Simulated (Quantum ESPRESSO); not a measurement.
## NiS: parallel and opposed starts

Aim: find out which collinear order of NiS costs least.

Main program and level: Quantum ESPRESSO 7.5; PBE with U = 6 eV on Ni d (ortho-atomic projectors); plane waves with GBRV 1.5 PBE potentials, no spin-orbit coupling.

### Step 1. Set-up

The structure is hexagonal, space group P6_3/mmc (No. 194). Conventional cell: a = 3.430 Å, b = 3.430 Å, c = 5.340 Å, α = 90.00°, β = 90.00°, γ = 120.00°. Ni has 6 S at 2.39 Å and 2 Ni at 2.67 Å nearest. Nearest to S lie 6 Ni at 2.39 Å. Farther neighbours and most contacts between anions are not listed.

The cell comes from the Crystallography Open Database.

### Step 2. Run 1 (ferro ++)

The signs are those of the starting moments on the seeded atoms, the atoms that are given a moment.

Input file pw.in:

```
&CONTROL
  calculation = 'scf'
  prefix = 'pwscf'
  outdir = './tmp'
  pseudo_dir = './pseudo'
  disk_io = 'nowf'
/
&SYSTEM
  ibrav = 0
  celldm(1) = 8
  nat = 4
  ntyp = 2
  ecutwfc = 40
  ecutrho = 280
  nbnd = 35
  occupations = 'smearing'
  smearing = 'fd'
  degauss = 0.00367493
  nspin = 2
  starting_magnetization(1) = 0.1111
  starting_magnetization(2) = 0
/
&ELECTRONS
  conv_thr = 8d-09
  electron_maxstep = 150
  mixing_beta = 0.3
/
ATOMIC_SPECIES
Ni     58.6934 ni_pbe_v1.4.uspp.F.UPF
S      32.0600 s_pbe_v1.4.uspp.F.UPF
CELL_PARAMETERS alat
   0.8102200759333    0.0000000000000    0.0000000000000
  -0.4051100379666    0.7016711684190    0.0000000000000
   0.0000000000000    0.0000000000000    1.2613921881877
ATOMIC_POSITIONS crystal
Ni      0.0000000000    0.0000000000    0.0000000000
Ni      0.0000000000    0.0000000000    0.5000000000
S       0.3333333333    0.6666666667    0.2500000000
S       0.6666666667    0.3333333333    0.7500000000
K_POINTS automatic
8 8 4 0 0 0
HUBBARD {ortho-atomic}
U Ni-3d 6.0000
```

The run is started by

```
$ OMP_NUM_THREADS=1 mpirun -n 4 pw.x -nk 4 -in pw.in > pw.out
```

What it wrote:

```text
Program PWSCF v.7.5 starts

     Message from routine setup:
     using ibrav=0 with symmetry is DISCOURAGED, use correct ibrav instead

     K-points division:     npool     =       4
     Subspace diagonalization in iterative solution of the eigenvalue problem:

     G-vector sticks info
     --------------------
     sticks:   dense  smooth     PW     G-vecs:    dense   smooth      PW
     Sum         817     463    151                29021    12455    2165

     Using Slab Decomposition

     bravais-lattice index     =            0
     lattice parameter (alat)  =       8.0000  a.u.
     unit-cell volume          =     367.1612 (a.u.)^3
     number of atoms/cell      =            4
     number of atomic types    =            2
     number of electrons       =        48.00
     number of Kohn-Sham states=           35
     kinetic-energy cutoff     =      40.0000  Ry
     charge density cutoff     =     280.0000  Ry
     scf convergence threshold =      8.0E-09
     mixing beta               =       0.3000
     number of iterations used =            8  plain     mixing
     Exchange-correlation=  SLA  PW   PBX  PBC
                           (   1   4   3   4   0   0   0)
     Hubbard projectors: ortho-atomic
     Hubbard parameters of DFT+U (Dudarev formulation) in eV:
     U(Ni-3d) =  6.0000

     Internal variables: lda_plus_u =T, lda_plus_u_kind = 0

     Internal variables: orbital_resolved =F, hub_pot_fix =F, apply_U = F

     celldm(1)=   8.000000  celldm(2)=   0.000000  celldm(3)=   0.000000
     celldm(4)=   0.000000  celldm(5)=   0.000000  celldm(6)=   0.000000

     crystal axes: (cart. coord. in units of alat)
               a(1) = (   0.810220   0.000000   0.000000 )
               a(2) = (  -0.405110   0.701671   0.000000 )
               a(3) = (   0.000000   0.000000   1.261392 )

     reciprocal axes: (cart. coord. in units 2 pi/alat)
               b(1) = (  1.234233  0.712585 -0.000000 )
               b(2) = (  0.000000  1.425169  0.000000 )
               b(3) = (  0.000000 -0.000000  0.792775 )

     PseudoPot. # 1 for Ni read from file:
     ni_pbe_v1.4.uspp.F.UPF
     Pseudo is Ultrasoft + core correction, Zval = 18.0
     Generated by new atomic code, or converted to UPF format
     Using radial grid of  865 points,  6 beta functions with:
                l(1) =   0
                l(2) =   0
                l(3) =   1
                l(4) =   1
                l(5) =   2
                l(6) =   2
     Q(r) pseudized with 10 coefficients,  rinner =    0.980   0.980   0.980
                                                       0.980   0.980

     PseudoPot. # 2 for S  read from file:
     s_pbe_v1.4.uspp.F.UPF
     Pseudo is Ultrasoft + core correction, Zval =  6.0
     Generated by new atomic code, or converted to UPF format
     Using radial grid of  907 points,  6 beta functions with:
                l(1) =   0
                l(2) =   0
                l(3) =   1
                l(4) =   1
                l(5) =   2
                l(6) =   2
     Q(r) pseudized with  8 coefficients,  rinner =    1.300   1.300   1.300
                                                       1.300   1.300

     atomic species   valence    mass     pseudopotential
     Ni               18.00    58.69340     Ni( 1.00)
     S                 6.00    32.06000     S ( 1.00)

     Starting magnetic structure
     atomic species   magnetization
     Ni              0.111
     S               0.000

     24 Sym. Ops., with inversion, found (12 have fractional translation)

   Cartesian axes

     site n.     atom                  positions (alat units)
         1        Ni     tau(   1) = (   0.0000000   0.0000000   0.0000000  )
         2        Ni     tau(   2) = (   0.0000000   0.0000000   0.6306961  )
         3        S      tau(   3) = (  -0.0000000   0.4677808   0.3153480  )
         4        S      tau(   4) = (   0.4051100   0.2338904   0.9460441  )

     number of k points=    30  Fermi-Dirac smearing, width (Ry)=  0.0037
                       cart. coord. in units 2pi/alat
        k(    1) = (   0.0000000   0.0000000   0.0000000), wk =   0.0039062
        k(    2) = (   0.0000000   0.0000000   0.1981937), wk =   0.0078125
        k(    3) = (   0.0000000   0.0000000  -0.3963874), wk =   0.0039062
        k(    4) = (   0.0000000   0.1781461   0.0000000), wk =   0.0234375
        k(    5) = (   0.0000000   0.1781461   0.1981937), wk =   0.0468750
        [... 25 further k-points ...]

     Dense  grid:    29021 G-vectors     FFT dimensions: (  36,  36,  54)

     Smooth grid:    12455 G-vectors     FFT dimensions: (  27,  27,  48)

     Check: negative core charge=   -0.000009
     Generating pointlists ...
     new r_m :   0.2327 (alat units)  1.8617 (a.u.) for type    1
     new r_m :   0.2327 (alat units)  1.8617 (a.u.) for type    2

     Initial potential from superposition of free atoms

     starting charge      43.9999, renormalised to      48.0000

     STARTING HUBBARD OCCUPATIONS:

     =================== HUBBARD OCCUPATIONS ===================
     ------------------------ ATOM    1 ------------------------
     Tr[ns(  1)] (up, down, total) =   5.00000  3.00000  8.00000
     Atomic magnetic moment for atom   1 =   2.00000
     [... lines left out ...]
     ------------------------ ATOM    2 ------------------------
     Tr[ns(  2)] (up, down, total) =   5.00000  3.00000  8.00000
     Atomic magnetic moment for atom   2 =   2.00000
     [... lines left out ...]
     Number of occupied Hubbard levels =   16.0000

     Atomic wfc used for Hubbard projectors are orthogonalized

     Starting wfcs are   34 randomized atomic wfcs +    1 random wfcs

     Self-consistent Calculation

     iteration #  1     ecut=    40.00 Ry     beta= 0.30
     Davidson diagonalization with overlap
     ethr =  1.00E-02,  avg # of iterations =  6.1

     =================== HUBBARD OCCUPATIONS ===================
     ------------------------ ATOM    1 ------------------------
     Tr[ns(  1)] (up, down, total) =   1.34955  0.58943  1.93898
     Atomic magnetic moment for atom   1 =   0.76012
     [... lines left out ...]
     ------------------------ ATOM    2 ------------------------
     Tr[ns(  2)] (up, down, total) =   1.34955  0.58943  1.93898
     Atomic magnetic moment for atom   2 =   0.76012
     [... lines left out ...]
     Number of occupied Hubbard levels =    3.8780

     total energy              =    -705.82119634 Ry
     estimated scf accuracy    <      90.82421112 Ry

     total magnetization       =     1.36 Bohr mag/cell
     absolute magnetization    =     1.80 Bohr mag/cell

     iteration #  2     ecut=    40.00 Ry     beta= 0.30
     Davidson diagonalization with overlap
     ethr =  1.00E-02,  avg # of iterations =  3.0

     total energy              =    -732.21320362 Ry
     estimated scf accuracy    <      33.47203122 Ry

     total magnetization       =     0.13 Bohr mag/cell
     absolute magnetization    =     0.17 Bohr mag/cell

     iteration #  3     ecut=    40.00 Ry     beta= 0.30
     Davidson diagonalization with overlap
     ethr =  1.00E-02,  avg # of iterations =  2.0

     total energy              =    -733.08359666 Ry
     estimated scf accuracy    <       7.53555265 Ry

     total magnetization       =     0.39 Bohr mag/cell
     absolute magnetization    =     0.43 Bohr mag/cell

     [... further iterations left out ...]

     iteration # 39     ecut=    40.00 Ry     beta= 0.30
     Davidson diagonalization with overlap
     ethr =  1.05E-08,  avg # of iterations =  2.0

     total energy              =    -734.38602137 Ry
     estimated scf accuracy    <       0.00000585 Ry

     total magnetization       =    -0.00 Bohr mag/cell
     absolute magnetization    =     0.01 Bohr mag/cell

     iteration # 40     ecut=    40.00 Ry     beta= 0.30
     Davidson diagonalization with overlap
     ethr =  1.05E-08,  avg # of iterations =  1.1

     total energy              =    -734.38602270 Ry
     estimated scf accuracy    <       0.00000007 Ry

     total magnetization       =    -0.00 Bohr mag/cell
     absolute magnetization    =     0.00 Bohr mag/cell

     iteration # 41     ecut=    40.00 Ry     beta= 0.30
     Davidson diagonalization with overlap
     ethr =  1.44E-10,  avg # of iterations =  2.2

     total energy              =    -734.38602286 Ry
     estimated scf accuracy    <       0.00000002 Ry

     total magnetization       =    -0.00 Bohr mag/cell
     absolute magnetization    =     0.00 Bohr mag/cell

     iteration # 42     ecut=    40.00 Ry     beta= 0.30
     Davidson diagonalization with overlap
     ethr =  4.91E-11,  avg # of iterations =  1.8

     Magnetic moment per site  (integrated on atomic sphere of radius R)
     atom   1 (R=0.233)  charge= 16.5292  magn= -0.0000
     atom   2 (R=0.233)  charge= 16.5292  magn= -0.0000
     atom   3 (R=0.233)  charge=  4.0208  magn= -0.0000
     atom   4 (R=0.233)  charge=  4.0208  magn= -0.0000

     End of self-consistent calculation

     =================== HUBBARD OCCUPATIONS ===================
     ------------------------ ATOM    1 ------------------------
     Tr[ns(  1)] (up, down, total) =   4.39669  4.39672  8.79340
     Atomic magnetic moment for atom   1 =  -0.00003
     [... lines left out ...]
     ------------------------ ATOM    2 ------------------------
     Tr[ns(  2)] (up, down, total) =   4.39669  4.39672  8.79340
     Atomic magnetic moment for atom   2 =  -0.00003
     [... lines left out ...]
     Number of occupied Hubbard levels =   17.5868

     [... lines left out ...]
     the Fermi energy is    12.4621 ev

!    total energy              =    -734.38602297 Ry
     estimated scf accuracy    <          5.7E-09 Ry
     smearing contrib. (-TS)   =      -0.00151239 Ry
     internal energy E=F+TS    =    -734.38451058 Ry

     The total energy is F=E-TS. E is the sum of the following terms:
     one-electron contribution =    -521.73564697 Ry
     hartree contribution      =     287.24630840 Ry
     xc contribution           =     -88.35978484 Ry
     ewald contribution        =    -411.95570422 Ry
     Hubbard energy            =       0.42031705 Ry

     total magnetization       =    -0.00 Bohr mag/cell
     absolute magnetization    =     0.00 Bohr mag/cell

     convergence has been achieved in  42 iterations

=------------------------------------------------------------------------------=
   JOB DONE.
=------------------------------------------------------------------------------=
```

Run time: 63 s. Hardware: 4 MPI ranks of Arm Neoverse V2, shared host; peak memory 0.45 GiB; 4.2 min of CPU time.

The spin moment in the atom's sphere vanishes on all atoms.

This step gave:

```
smearing term TS       : 0.02058 eV
magnetization          : 0 μB
absolute magnetization : 0 μB
final state            : non-magnetic
```

(Continued in part 2 of 3.)

[Logs and program files are shortened in this print: banners, set-up blocks, solver, clock and traceback lines can be left out without a mark of their own.]

[Logs are printed without paths, hosts, clocks, repeated set-up lines and the standing remarks that a program may print on its own settings, such as how far it seeks lower states.]

[Hosts, paths, dates, database ids (printed as entryN), source tags and the programs' standing remarks are cut or masked in the printed files.]

[Where a cell is said to come from a database of computed structures, the database is the Materials Project.]
